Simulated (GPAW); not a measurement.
# O K ELNES/XANES of LiTiO2 (R3m) from DFT, part 4 of 4

What does one-electron theory with a core hole give for the O K edge of LiTiO2 (R3m)?

GPAW 26.7.0; X-ray absorption from dipole matrix elements to empty bands, plane-wave PAW LDA.

So far. Step 7 (Spectrum with XCH, O atom 3): Main maxima below 24 eV (height): 0.8 eV (1.12), 3.0 eV (2.31), 5.1 eV (1.85), 9.4 eV (2.08) and 23.2 eV (0.71).  Step 7 (Spectrum with XCH, O atom 3): The total-energy difference is 534.87 eV. With the free-atom term of -8.83 eV for this edge, the photon energy is 526.04 eV.

### Step 11. Spectrum with XCH, O atom 2

This attempt departs from the first core-hole run: cutoff (eV) to 120.

xas.py

```python
import numpy as np
from ase import Atoms
from ase.parallel import parprint, paropen
from gpaw import GPAW, PW, FermiDirac, Mixer, MixerDif, setup_paths
from gpaw.test import gen
setup_paths.insert(0, '.')
gen('O', name='fch1s', xcname='LDA', corehole=(1, 0, 1), write_xml=True)
from gpaw.mpi import world
world.barrier()

atoms = Atoms('Ti7O14Li7',
    cell=[[4.37613844, -0.84218824, -5.22609084],
     [-2.91742563, -3.36875294, -5.22609084],
     [-1.45871281, 4.21094118, -5.22609084]],
    scaled_positions=[[0.998744, 0.998744, 0.998744],
     [0.14160114, 0.57017257, 0.28445829],
     [0.57017257, 0.28445829, 0.14160114],
     [0.28445829, 0.14160114, 0.57017257],
     [0.71302971, 0.85588686, 0.42731543],
     [0.42731543, 0.71302971, 0.85588686],
     [0.85588686, 0.42731543, 0.71302971],
     [0.588551, 0.588551, 0.588551],
     [0.73140814, 0.15997957, 0.87426529],
     [0.15997957, 0.87426529, 0.73140814],
     [0.87426529, 0.73140814, 0.15997957],
     [0.30283671, 0.44569386, 0.01712243],
     [0.01712243, 0.30283671, 0.44569386],
     [0.44569386, 0.01712243, 0.30283671],
     [0.407353, 0.407353, 0.407353],
     [0.55021014, 0.97878157, 0.69306729],
     [0.97878157, 0.69306729, 0.55021014],
     [0.69306729, 0.55021014, 0.97878157],
     [0.12163871, 0.26449586, 0.83592443],
     [0.83592443, 0.12163871, 0.26449586],
     [0.26449586, 0.83592443, 0.12163871],
     [0.172018, 0.172018, 0.172018],
     [0.31487514, 0.74344657, 0.45773229],
     [0.74344657, 0.45773229, 0.31487514],
     [0.45773229, 0.31487514, 0.74344657],
     [0.88630371, 0.02916086, 0.60058943],
     [0.60058943, 0.88630371, 0.02916086],
     [0.02916086, 0.60058943, 0.88630371]],
    pbc=True)
atoms.calc = calc = GPAW(legacy_gpaw=True, mode=PW(120), xc='LDA', setups={7: 'fch1s'},
    kpts={'size': (3, 3, 3), 'gamma': True}, occupations=FermiDirac(0.1),
    charge=-1, mixer=Mixer(0.1, 5, 50), maxiter=150,
    convergence={'density': 0.0001}, txt='scf.txt')
energy = atoms.get_potential_energy() + calc.get_reference_energy()
ef = calc.get_fermi_level()
out = dict(energy=energy, fermi=ef, forces=atoms.get_forces().tolist())
parprint(f'all-electron energy {energy:.4f} eV, Fermi level {ef:.4f} eV')
ev = np.array([[calc.get_eigenvalues(k, s) for k in range(len(calc.get_ibz_k_points()))] for s in range(calc.get_number_of_spins())])
out['homo'], out['lumo'], out['counts'] = ev[ev < ef].max(), ev[ev > ef].min(), sorted(set((ev < ef).sum((0, 2)).tolist()))
out['filled'] = (ev[:, 0] < ef).sum(1).tolist()

from ase.units import Ha
from gpaw.xas import dipole_matrix_elements
nb = int(calc.get_number_of_electrons() / 2) + 198
top, nb = nb, nb + 8 + nb // 12
nscf = calc.fixed_density(kpts={'size': (3, 3, 3), 'gamma': True}, nbands=nb,
    convergence={'bands': top, 'eigenstates': 1e-5}, maxiter=60, txt='nscf.txt')
cell = atoms.cell.array
ops = [cell.T @ U.T @ np.linalg.inv(cell.T) for U in nscf.wfs.kd.symmetry.op_scc]
E = np.arange(-6, 34, 0.1)
fwhm = np.interp(E, [4, 25], [0.9, 3.5])
Y, X, zero, highest = 0, 0, 1e9, 1e9
for spin in range(nscf.get_number_of_spins()):
    wfs = nscf.wfs
    A = dipole_matrix_elements(wfs.setups[7])
    eps = np.zeros((wfs.kd.nibzkpts, nb))
    d = np.zeros((3, A.shape[1], wfs.kd.nibzkpts, nb), complex)
    for kpt in wfs.kpt_u:
        if kpt.s == spin and 7 in kpt.P_ani:
            eps[kpt.k] = kpt.eps_n * Ha
            d[:, :, kpt.k] = (kpt.weight * wfs.nspins / 2) ** 0.5 * np.inner(A, kpt.P_ani[7])
    world.sum(eps)
    world.sum(d)
    T = np.einsum('amkn,bmkn->abkn', d, d.conj()).real
    T = sum(np.einsum('ai,ijkn,bj->abkn', R, T, R) for R in ops) / len(ops)
    empty = eps > ef
    zero, highest = min(zero, eps[empty].min()), min(highest, eps[:, top - 1].min())
    lines = [(eps, T, empty)] if spin == 0 else lines + [(eps, T, empty)]
for eps, T, empty in lines:
    f = np.einsum('aakn->akn', T).reshape(3, -1)
    x = eps.ravel() - zero
    w = np.interp(x, E, fwhm) / 2.35482
    g = np.exp(-0.5 * ((E[:, None] - x) / w) ** 2) / (w * (2 * np.pi) ** 0.5)
    Y = Y + (f * empty.ravel()) @ g.T
    X = X + (f * ~empty.ravel()) @ g.T
out.update(E=E.round(2).tolist(), xas=Y.tolist(), xes=X.tolist(), zero=zero, valid=highest - zero, nk=len(eps), nb=nb)
for i in range(0, len(E), 10):
    parprint(f'{E[i]:7.2f}', *(f'{v:10.3e}' for v in Y[:, i]))
import json
with paropen('out.json', 'w') as f:
    json.dump(out, f)
```

On the command line:

```sh
$ OMP_NUM_THREADS=1 mpirun -n 4 gpaw python xas.py
```

Numbers of over 12 decimals in the logs are rounded to 6 here.

The log of the run:

```text
Input parameters:
  charge: -1
  convergence: {density: 0.0001}
  kpts: {gamma: True,
         size: (3, 3, 3)}
  maxiter: 150
  mixer: {backend: pulay,
          beta: 0.1,
          method: separate,
          nmaxold: 5,
          weight: 50}
  mode: {ecut: 120.0,
         name: pw}
  occupations: {fixmagmom: False,
                name: fermi-dirac,
                width: 0.1}
  setups: {7: fch1s}

Initialize ...

[...]
*p    :    -0.067100
*d    :     0.000000
--------------------------------

Diagonalizing with gridspacing h=0.050

state   all-electron     PAW
-------------------------------
2s:      -1.594915    -1.596334
2p:      -1.067100    -1.073375
*d:                   -0.060686
*f:                   -0.013559
-------------------------------
all-electron energy -190765.2561 eV, Fermi level 10.7359 eV
[...]
32.00  2.071e-05  2.071e-05  1.716e-05
  33.00  2.173e-05  2.173e-05  1.830e-05
[key lines of the parts left out:]
Converged after 19 iterations.
Dipole moment: (0.000001, -0.000000, -1.005835) |e|*Ang
Free energy:   +689.486295
Fermi level: 10.73594
```

It took 64 s on 4 MPI ranks of Arm Neoverse V2, shared host; peak memory 0.29 GiB.

The run finished. A setting was moved off its sound value on purpose, so it serves as a test and not as the result.

The fault put into the input: the cutoff is far too low.

This run also has another mesh (3×3×3 against 4×4×4), so part of the 39 % r.m.s. difference comes from the mesh. The highest intensity below 16 eV goes from 11.0 eV (2.02) to 12.2 eV (1.96).

```csv
E (eV),first run,this run
-2.0,0.00,0.00
-0.5,0.13,0.10
1.0,1.15,1.02
2.5,1.47,1.64
4.0,0.58,0.78
5.5,1.40,1.03
7.0,1.06,0.75
8.5,1.33,0.74
10.0,1.64,1.15
11.5,1.90,1.91
13.0,1.04,1.81
14.5,0.31,0.98
16.0,0.22,0.41
17.5,0.43,0.41
19.0,0.45,0.45
20.5,0.44,0.43
22.0,0.54,0.43
23.5,0.60,0.47
25.0,0.60,0.50
26.5,0.66,0.54
28.0,0.96,0.65
29.5,1.51,0.81
31.0,1.76,1.03
```

### Step 12. With and without the hole

Both curves are counted from their own zero, so only the shift of weight within the empty states shows.

```csv
E (eV),no hole,XCH
-2.0,0.00,0.00
-1.0,0.00,0.01
0.0,0.49,0.63
1.0,1.19,1.15
2.0,0.76,0.94
3.0,2.01,1.98
4.0,0.73,0.58
5.0,0.75,1.56
6.0,1.22,0.78
7.0,0.60,1.06
8.0,1.12,1.46
9.0,0.96,1.34
10.0,1.00,1.64
11.0,1.58,2.02
12.0,2.26,1.63
13.0,2.05,1.04
14.0,1.21,0.47
15.0,0.49,0.23
16.0,0.26,0.22
17.0,0.32,0.36
18.0,0.43,0.47
19.0,0.43,0.45
20.0,0.38,0.42
21.0,0.38,0.47
22.0,0.42,0.54
23.0,0.44,0.59
24.0,0.44,0.60
25.0,0.43,0.60
26.0,0.42,0.63
27.0,0.43,0.72
28.0,0.49,0.96
29.0,0.65,1.33
30.0,0.92,1.66
31.0,1.21,1.76
32.0,1.42,1.62
```

With each curve scaled to its own mean, the area from −2 to 6 eV with the hole is 7.3 against 6.7, and the centre of weight from −1 to 20 eV moves by -0.6 eV (first and strongest maxima below 20 eV: 0.8 eV (1.20), 3.2 eV (2.26), 5.7 eV (1.38) and 12.2 eV (2.28) without the hole, 0.9 eV (1.16), 2.9 eV (2.00), 5.2 eV (1.62) and 11.0 eV (2.02) with it); the shape changes all the same, by 40 % r.m.s.

### Step 13. The sites side by side

```csv
atom,surroundings,onset shift (eV),energy of the highest intensity below 16 eV
2,"3 Ti at 2.07 Å and 3 Li at 2.13 Å (octahedral, site symmetry 3m)",+0.00,11.0
3,"3 Ti at 2.06 Å and 3 Li at 2.28 Å (distorted trigonal prismatic, site symmetry 3m)",-0.19,3.0
```

On one energy scale, from the first site's zero:

```csv
E (eV),atom 2,atom 3
-2.0,0.00,0.00
-1.0,0.01,0.02
0.0,0.63,0.83
1.0,1.15,1.09
2.0,0.94,1.06
3.0,1.98,2.09
4.0,0.58,0.75
5.0,1.56,1.83
6.0,0.78,0.62
7.0,1.06,0.87
8.0,1.46,1.29
9.0,1.34,2.05
10.0,1.64,1.59
11.0,2.02,1.37
12.0,1.63,1.16
13.0,1.04,0.87
14.0,0.47,0.53
15.0,0.23,0.32
16.0,0.22,0.27
17.0,0.36,0.38
18.0,0.47,0.48
19.0,0.45,0.49
20.0,0.42,0.50
21.0,0.47,0.58
22.0,0.54,0.67
23.0,0.59,0.71
24.0,0.60,0.69
25.0,0.60,0.65
26.0,0.63,0.66
27.0,0.72,0.75
28.0,0.96,0.98
29.0,1.33,1.32
30.0,1.66,1.62
31.0,1.76,1.77
32.0,1.62,1.72
```

### Step 14. What came out

```yaml
absorber_and_edge: O K, atom 2 of the ground-state input (counted from 1)
surroundings: 3 Ti at 2.07 Å and 3 Li at 2.13 Å (octahedral, site symmetry 3m)
highest_intensity_below_16_ev: 11.0 eV above the zero, height 2.02
photon_energy_of_the_zero_with_the_added_terms: 526.2 eV (raw 535.1 eV; LDA puts this hole about 4 eV below PBE, itself good to a few eV)
```

The O K edge of atom 2, with 3 Ti at 2.07 Å and 3 Li at 2.13 Å (octahedral, site symmetry 3m), has its highest intensity of the first 16 eV at 11.0 eV above the zero, near 537 eV in photon energy (LDA puts this hole about 4 eV below PBE, itself good to a few eV), 2.0 times the mean level of the first 20 eV (Gaussian full width 0.9 eV up to 4 eV, rising linearly to 3.5 eV at 25 eV). The O K spectra of the 2 sites differ in shape by up to 23 % r.m.s. after the best shift, and their zeros spread over 0.19 eV. With each curve scaled to its own mean, the area from −2 to 6 eV with the hole is 7.3 against 6.7, and the centre of weight from −1 to 20 eV moves by -0.6 eV (first and strongest maxima below 20 eV: 0.8 eV (1.20), 3.2 eV (2.26), 5.7 eV (1.38) and 12.2 eV (2.28) without the hole, 0.9 eV (1.16), 2.9 eV (2.00), 5.2 eV (1.62) and 11.0 eV (2.02) with it); the shape changes all the same, by 40 % r.m.s. A cell with holes 2.9 Å apart changes the curve by 41 % r.m.s. (32 % after the best shift). At the O K edge of atom 2 polarisation matters most near 2.8 eV, where the curves differ by 0.9 on this scale. 1 further run of this session is left out of this account as redundant. The primitive cell holds an odd number of electrons, so a spin-paired run has to come out metallic; that is right for a metal, but some such compounds are magnetic or distorted insulators. The mesh is coarse (0.26 Å⁻¹ between points), so small maxima may be mesh ripples. The structure is a computed Materials Project entry and may be a hypothetical form.

[Banner, clock and machine lines of the logs are left out without a mark of their own.]

[Logs are printed without paths, hosts, clocks, repeated set-up lines and the standing remarks that a program may print on its own settings, such as how far it seeks lower states.]

[Hosts, paths, dates, database ids (printed as entryN), source tags and the programs' standing remarks are cut or masked in the printed files.]

[Lists of maxima count a maximum above −3 eV only where it reaches 4 % of the highest in the window and stands out from its surroundings by 2 % of it (1.5 % where it reaches 55 %); shoulders and weaker maxima are passed over, and of the rest the first, up to two pre-edge ones and the few strongest are named.]
